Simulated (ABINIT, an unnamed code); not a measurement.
LiCNO (R3m), treated twice.

The structure is trigonal, space group R3m (No. 160). The conventional cell has a = 3.288 Å, b = 3.288 Å, c = 14.286 Å, α = 90.00°, β = 90.00°, γ = 120.00°. Nearest to Li lie 3 N at 2.18 Å and 3 O at 2.28 Å. Nearest to C lie 1 N at 1.19 Å and 1 O at 1.23 Å. Nearest to N lie 1 C at 1.19 Å and 3 Li at 2.18 Å. Nearest to O lie 1 C at 1.23 Å and 3 Li at 2.28 Å. Farther neighbours and most contacts between anions are not listed.

```xyz
4
Lattice="1.6440 0.9492 4.7621 -1.6440 0.9492 4.7621 0.0000 -1.8983 4.7621" Properties=species:S:1:pos:R:3 pbc="T T T"
Li    0.0000    0.0000    0.0751
C     0.0000    0.0000    7.1068
N     0.0000    0.0000    5.9139
O     0.0000    0.0000    8.3336
```

The cell and positions are those that the Materials Project relaxed with its own functionals (PBE, PBE+U or r2SCAN), kept fixed.

The first (ABINIT, G0W0 on PBEsol, norm-conserving files, 4×4×4 mesh, 63 bands, screening to 141.5 eV, Godby-Needs plasmon pole) moved the gap on the mesh from 4.66 eV to 7.32 eV.

**Question.** What gap does the second give (ABINIT, G0W0 on PBEsol, norm-conserving files, 4×4×4 mesh, 63 bands, screening to 141.5 eV, Engel-Farid plasmon pole)?

7.40 eV, that is +0.08 eV from the first. These two treatments agree here; that need not hold for other pole counts or grids.

In the G0W0 run levels were corrected at 2 k points alone, so a gap called «on the mesh» is the least over those, and an edge elsewhere would be missed.

Measured cost of this study's runs, whether or not they are used above (ABINIT, PBEsol, LiCNO, 4 atoms, cutoff 37 Ha), all on 4 MPI ranks of Intel Xeon Platinum 8375C at 2.90GHz (Ice Lake), shared host:

| run | k-mesh | bands | screening cutoff | frequencies | runs | wall time |
| --- | --- | --- | --- | --- | --- | --- |
| SCF | 8×8×8 | – | – | – | 1 | 91 s |
| states at fixed density | 4×4×4 | 150 | – | – | 1 | 1.7 min |
| screening | 4×4×4 | 63 | 5.2 Ha | plasmon pole | 1 | 88 s |
| G0W0 self-energy | 4×4×4 | 63 | 5.2 Ha | plasmon pole | 2 | 8.5 to 9.6 s each |

Each time is that of one step. Some steps read the files of earlier runs, which need not all be listed here.

[Paths, hosts, dates, memory and timing lines, banners, echoed tables and standing remarks are left out of the program output.]

[Logs are printed without paths, hosts, clocks, repeated set-up lines and the standing remarks that a program may print on its own settings, such as how far it seeks lower states.]

[Runs of the session that timed out or met a known fault of the program may be left out.]

[Hosts, paths, dates, database ids (printed as entryN), source tags and the programs' standing remarks are cut or masked in the printed files.]

[G0W0 gaps are taken among the corrected bands and points alone; a level outside them can change the order at an edge.]

[Where the unnamed code stands beside ABINIT at settings called matched, ABINIT's density can come from a denser mesh and the files from another edition; pairs whose starting gaps differed by over 0.03 eV were left out, so agreement reads better than it is.]
